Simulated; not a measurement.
# C (Fd-3m): B_i (void), q = −1, part 2 of 2

One charge state (−1) of a interstitial in C (Fd-3m), run in a cell of 128 host atoms with 1 B put in.

Plane-wave PAW DFT, PBEsol; relaxation and single points of a defect supercell at fixed charge in a uniform background.

So far. Step 2 (Relaxation, PBEsol): Among the bonds that opened: C54–C61 1.54 to 2.20 Å; C55–C56 1.54 to 2.20 Å.

### Step 3. Levels and charges at this geometry

Level of this step: plane-wave PAW DFT, PBEsol; single point of a charged defect supercell on the structure relaxed with PBEsol; PAW set soft_1.

The relaxed structure is kept and the sampling changed to a 2×2×2 shifted mesh. This run also reports how far each state near the gap is spread.

The sampling is now a 2×2×2 shifted mesh.

The input, qm1.point/input.yaml:

```yaml
crystal:
  checkpoint: "../qm1.relax.run"
  host: checkpoint
total_charge: -1
basis:
  ecutwfc: 420
  xc_grid: 2
hamiltonian:
  xc: pbesol
  pseudopotentials: { kind: paw, paw: { folder: soft_1 }, xc_functional: pbe }
kpoints:
  mp_grid: { grid: [2, 2, 2], shift: [0.5, 0.5, 0.5] }
scf:
  occupations: { method: fermi_dirac, width: 0.01 }
  max_iter: 60
output:
  forces: true
  eigenvalues: true
  charged_corrections:
    epsilon: 5.87
    static_epsilon: 5.87
    defect_position: [0.1875, 0.6875, 0.6875]
  eigenstates: { localisation: true }
  populations: true
  band_densities: [{ bands: [v1, v1] }, { bands: [c1, c1] }]
  write_density: true
  write_potential: true
  volumetric_format: npy
checkpoint:
  read: "../qm1.relax.run"
  write: "../qm1.point.run"
  compress: false
  write_wavefunctions: false
  write_every: 100000
```

The run is started by

```bash
> dft run input.yaml --threads 4 --pin off --max-ram 7536MiB --backend cpu --events-out ev --progress --plain --runs-dir out
```

Numbers of over 12 decimals in the logs are rounded to 6 here.

What it wrote:

```text
[...]
crystal.checkpoint: the structure is that of <dir>, a `relax` run, at its step 15: its result, under pbesol at a charge of -1 e; 129 atoms read, 0 with a starting moment; crystal.structure_sha256 for this input is
[...]
Crystal: 129 atoms, lattice volume = 718.100 Å³
Basis set: ecut = 420 eV, 14163 PW (Γ), exchange–correlation on 144×144×144 points (8 copies of the dense FFT grid, shifted against one another)
Bands: 387, of which v1, the nominal top of the filled ones, is band 258 counted from 1 (257 counted from 0)
Symmetry: 1 space group operations
[...]
k-points: 4 of 8 (time reversal used)
[...]
iter 1 solved again at ethr=5.55e-6 eV; its pass at ethr=3.10e-3 eV (dr2=2.87e-2 eV) is discarded
[...]
SCF iter   6: F=-31697.814610 eV  HF=-31697.814610 eV  |F-HF|=5.82e-9  |Δ(HF+E_count)|=   1.88e-7  Δρ=2.30e-6  dr2=2.82e-8  ethr=1.94e-11  ⟨swp⟩=11.8  Hψ=10673  notcnv=0
SCF 1 converged in 6 iterations: F = -31697.814610 eV  dr2 = 2.82e-8
[...]
SCF converged after 6 iterations
Free energy (F): -31697.814610 eV
[...]
Internal energy: -31697.814610 eV  (E = F + TS)
E sigma→0 (E₀):  -31697.814610 eV
Fermi energy:    16.888382 eV
[...]
--- Forces (eV/Å), atoms counted from 1 ---
  atom   1  C      0.03074023     0.03757315     0.03283904
  atom   2  C     -0.03534756    -0.03645552    -0.03239253
  [... 21 atoms left out ...]
  atom  24  C      0.04687383    -0.06430440    -0.02916422
  [... 5 atoms left out ...]
  atom  30  C     -0.07747488    -0.09206392    -0.06767688
  atom  31  C      0.04253571     0.01012286    -0.03926847
  atom  32  C     -0.05497494    -0.02577284    -0.01824473
  [... 22 atoms left out ...]
  atom  55  C      0.11795455    -0.05779848     0.06908364
  atom  56  C     -0.06114264    -0.04347860     0.04843388
  [... 4 atoms left out ...]
  atom  61  C      0.10711023     0.17374579    -0.01122141
  atom  62  C      0.00939529    -0.10867547    -0.01798488
  atom  63  C      0.04988784     0.04505396     0.03102887
  [... 65 atoms left out ...]
  atom 129  B     -0.06734988     0.06611659    -0.06813501
  max |Σ_I F_I| component: 1.01e-4 eV/Å
--- Charged-cell corrections in eV (Makov–Payne, q = -1.000 e, ε = 5.870) ---
[...]
E_corr1          = +0.395605  (monopole, q²α_M/2εL)
[...]
--- Band table (eV) ---
[...]
[... further k-points left out ...]
--- Löwdin populations: 129 sites ---
  site symbol       q [e]
     0      C      3.9925
     1      C      3.9923
  [... 21 atoms left out ...]
    23      C      3.9495
  [... 5 atoms left out ...]
    29      C      3.9808
    30      C      4.0056
    31      C      3.9964
  [... 22 atoms left out ...]
    54      C      4.0944
    55      C      4.0893
  [... 4 atoms left out ...]
    60      C      4.0900
    61      C      3.9625
    62      C      3.9624
  [... 65 atoms left out ...]
   128      B      3.0157
  spilling = 0.003425 (of n_electrons = 516.000000)
--- Band densities, each state counted as filled ---
  window                                       electrons  max residual (eV)  cut levels
  bands: [v1, v1]                               2.000000             3.3e-9           0
  bands: [c1, c1]                               2.000000             4.2e-4           0
```

Run time: 2.3 min. Hardware: 4 threads of Arm Neoverse V1, shared host; peak memory 4.8 GiB.

Under PBEsol at a 2×2×2 shifted mesh the largest force component on this structure is 0.17 eV/Å, so it isn't at rest in these settings.

States next to the filling edge at the first k-point, on the run's own zero (eigenstates.tsv). The participation number counts the atoms that a state is spread over, of 129; bands count from 0.

```csv
spin,band,energy (eV),occupation,participation,largest share on,share
both,252,12.419,2.00,90.3,C61,0.05
both,253,12.894,2.00,107.9,C56,0.03
both,254,13.352,2.00,127.2,C62,0.01
both,255,13.368,2.00,117.2,C61,0.03
both,256,14.941,2.00,10.8,C54,0.20
both,257,15.885,2.00,10.6,B129,0.22
both,258,17.746,0.00,47.0,B129,0.06
both,259,18.059,0.00,117.2,C95,0.01
both,260,18.121,0.00,118.5,C32,0.01
both,261,18.143,0.00,117.4,C77,0.01
both,262,18.182,0.00,113.6,C13,0.02
```

Under PBEsol at the first k-point of a 2×2×2 shifted mesh, the highest filled state is spread over 11 of 129 atoms, and the lowest empty one, 1.86 eV above it, is spread over 47 of 129 atoms.

Valence electrons by atom (Löwdin), nearest atoms first, with the excess over far atoms of the same element, which can also hold differences between inequivalent host sites (the log counts sites from 0):

```csv
atom,distance from the centre (Å),electrons,excess
B129,0.86,3.016,-
C61,1.43,4.090,0.098
C31,1.57,4.006,0.014
C63,1.69,3.962,-0.030
C56,1.79,4.089,0.097
C32,1.80,3.996,0.004
C30,1.82,3.981,-0.011
C55,1.83,4.094,0.102
```

Smooth density of the highest filled band in the bc plane at fractional x = 0.188, through the centre, with atoms of C within 0.45 Å of it.

Ten steps, logarithmic in the rise over the least value, from '0' (0.00 Å⁻³) to '9' (0.24 Å⁻³), each cell a mean:
```
0000000000000012200000000000
0000000000000012210000000000
0000000001210000100000000000
0000001102453233100000110000
0000001212578566542110221000
0000000111479978876421132100
0000000000368976898753011100
0000000000135763689875200000
0000000000123443158886300000
0000000100012223214776300000
0000000010001111101465343200
0000001000000001000132565310
0000000000000001100000355421
0000000000000000000000023321
0000000000000000000000000110
0000000000000000000000000000
0000000000000000000000000000
0000000000000000000000000000
0000000000000000000000000000
0000000000000000000000000000
0000000000000000000000000000
0000000000000000000000000000
0000000000000000000000000000
0000000000000000000000000000
```
Columns run along b (10.1 Å), rows up along c (10.1 Å). Atoms in or near the plane, at fractional coordinates: C at (0.47, 0.74), C at (0.77, 0.52).

Smooth density of the lowest empty band in the bc plane at fractional x = 0.188, through the centre, with atoms of C within 0.45 Å of it.

Values in units of 1e-2 Å⁻³, 13 rows by 16 columns, each cell a mean:
```
0.1 0.1 0.3 0.6 0.3 0.2 0.3 0.3 0.3 0.4 0.4 0.3 0.1 0.1 0.2 0.2
0.2 0.2 0.3 0.6 0.3 0.1 0.2 0.8 0.4 0.1 0.2 0.5 0.4 0.2 0.2 0.3
0.4 0.3 0.2 0.4 0.2 0.4 0.8 1.3 1.2 0.2 0.7 0.4 0.4 0.2 0.2 0.5
0.4 0.4 0.2 0.3 0.6 0.8 1.5 3.8 2.3 1.3 2.5 1.6 0.8 0.4 0.2 0.3
0.2 0.2 0.2 0.2 0.2 0.4 0.5 0.9 1.9 2.0 2.0 1.2 0.5 0.3 0.2 0.2
0.4 0.2 0.2 0.3 0.4 0.3 0.2 0.1 0.2 0.4 0.3 0.2 0.3 0.3 0.2 0.6
0.4 0.2 0.2 0.2 0.3 0.3 0.2 0.2 0.4 0.5 0.1 0.3 0.8 0.3 0.2 0.3
0.1 0.2 0.2 0.2 0.1 0.2 0.1 0.1 0.1 0.5 0.2 0.1 0.2 0.2 0.2 0.2
0.1 0.1 0.2 0.3 0.2 0.1 0.1 0.1 0.2 0.3 0.2 0.1 0.1 0.2 0.3 0.3
0.2 0.1 0.2 0.3 0.2 0.2 0.2 0.1 0.2 0.2 0.1 0.1 0.2 0.1 0.1 0.3
0.0 0.1 0.2 0.2 0.1 0.1 0.2 0.2 0.1 0.1 0.1 0.1 0.0 0.1 0.1 0.1
0.1 0.1 0.1 0.2 0.1 0.1 0.1 0.3 0.3 0.1 0.1 0.2 0.2 0.2 0.2 0.2
0.3 0.1 0.2 0.4 0.1 0.1 0.1 0.1 0.2 0.2 0.2 0.2 0.3 0.2 0.2 0.3
```
Columns run along b (10.1 Å), rows up along c (10.1 Å). Atoms in or near the plane, at fractional coordinates: C at (0.47, 0.74), C at (0.77, 0.52).

Electrostatic potential energy in the bc plane at fractional x = 0.188, through the centre, with atoms of C within 0.45 Å of it. With pseudopotentials it is smooth inside the atoms' cores, unlike the true potential.

Ten even steps from '_' (-18 eV) to '@' (15 eV), each cell a mean:
```
**==**%%@@@@%%**++##@@@@@@%%**--++%%@@@@@@**==**%%@@@@@@
@@%%%%@@@@@@@@@@%%%%@@@@@@@@@@%%%%@@@@@@@@@@%%%%@@@@@@@@
@@@@@@@@@@@@@@@@@@@@@@@@@@@@@@@@@@@@@@@@@@@@@@@@@@@@@@@@
##%%@@@@@@%%##%%%%@@@@%%%%%%@@@@@@@@@@@@%%##%%@@@@@@%%##
..==%%@@@@%%--::++%%@@##::::++@@@@@@@@@@**----##@@@@%%++
..__++@@@@%%==__::##@@%%::____++@@@@@@@@##--__==%%@@@@**
**==**%%@@@@%%**++##@@@@##::__--%%%%%%@@@@##++++%%@@@@@@
@@%%%%@@@@@@@@@@%%@@@@@@@@%%####%%####%%@@@@@@%%@@@@@@@@
@@@@@@@@@@@@@@@@@@@@@@@@@@@@@@@@@@@@%%%%%%@@@@@@@@@@@@@@
##%%@@@@@@%%##%%%%@@@@@@%%%%%%@@@@@@@@@@##++**%%@@@@@@%%
::==%%@@@@%%==::++%%@@@@%%==--**@@@@@@@@++____++%%@@%%++
..__==%%@@@@++__..**@@@@%%==__::##@@@@@@##::__..##@@@@##
**==++%%@@@@%%**==**%%@@@@%%++==##@@@@@@@@%%====##@@@@@@
@@%%%%@@@@@@@@@@%%%%@@@@@@@@@@%%%%@@@@@@@@@@@@%%@@@@@@@@
@@@@@@@@@@@@@@@@@@@@@@@@@@@@@@@@@@@@@@@@@@@@@@@@@@@@@@@@
##%%@@@@@@%%%%%%@@@@@@@@%%%%%%@@@@@@@@%%####%%@@@@@@%%##
..==%%@@@@%%==::++%%@@@@%%==::++%%@@@@%%--..==%%@@@@%%--
__..**@@@@@@++....**@@@@@@++__..**@@@@@@++....**@@@@@@++
**++##@@@@@@%%**==**%%@@@@%%**==**%%@@@@@@**++##@@@@@@@@
@@%%%%@@@@@@@@@@%%%%@@@@@@@@@@%%%%@@@@@@@@@@%%%%@@@@@@@@
@@@@@@@@@@@@@@@@@@@@@@@@@@@@@@@@@@@@@@@@@@@@@@@@@@@@@@@@
##%%@@@@@@%%####%%@@@@@@@@%%%%@@@@@@@@%%####%%@@@@@@%%##
..++%%@@@@%%--::++%%@@@@%%**==**%%@@@@%%==..==%%@@@@%%==
__..**@@@@@@++__..**@@@@@@**....**@@@@@@**..__**@@@@@@++
```
Columns run along b (10.1 Å; values clipped at the 3rd and 97th percentile), rows up along c (10.1 Å). Atoms in or near the plane, at fractional coordinates: C at (0.47, 0.74), C at (0.77, 0.52).

### Step 4. Summary of results

```yaml
charge: −1
total_moment: none, the run has no spin polarisation
energy_gained_in_the_first_finished_relaxation_of_this_state_as_set_up: 15.59 eV, from the start as set up
largest_displacement_from_the_places_given_at_the_start: 0.86 Å
neighbours_of_b129: C 1.47, C 1.48, C 1.55, C 1.55, C 2.00, C 2.00 Å
correction_by_place_levels_image_charge_and_alignment_pbesol: 0.25 eV
highest_filled_state_at_the_first_k_point: spread over 11 of 129 atoms
lowest_empty_state_at_the_first_k_point: 1.86 eV above it, spread over 47 of 129 atoms
```

In words: At charge −1 the cell relaxes by 15.59 eV from its start (a figure that depends in part on that start) in its first finished relaxation; after the last one (PBEsol) atoms stand up to 0.86 Å from the places given at the start; at the first k-point the highest filled state is spread over 11 of 129 atoms and the lowest empty one lies 1.86 eV above it. place-levels (PBEsol) holds charge −1 at 0 μB, and puts (0/−1) at 3.96 eV above the valence top, with a gap of 4.02 eV. The energy fell by 15.591 eV from the randomly displaced start; against the sites as typed, B129 ends farthest off, by 0.86 Å, once the mean shift is taken out. B129 ends 0.86 Å from where it was put, so the defect's name tells the start alone. Against a neutral run at the same places, place-levels reads the difference in charge as narrow (1.15 Å where it is widest against the cell, wide from 1.42 Å); the carrier so read can be that of either run. What this leaves open: PBEsol makes the gap too small and tends to spread out bound carriers; force components of up to 0.17 eV/Å remain in a run at the final settings.

[Logs are printed without paths, hosts, clocks, repeated set-up lines and the standing remarks that a program may print on its own settings, such as how far it seeks lower states.]

[Hosts, paths, dates, database ids (printed as entryN), source tags and the programs' standing remarks are cut or masked in the printed files.]

[A defect's name tells the site on which it was built; relaxed atoms can leave that site.]

[For some hosts the program warned that the k-mesh of the response run may be too coarse for force constants and the static dielectric constant; such warnings are not shown here.]
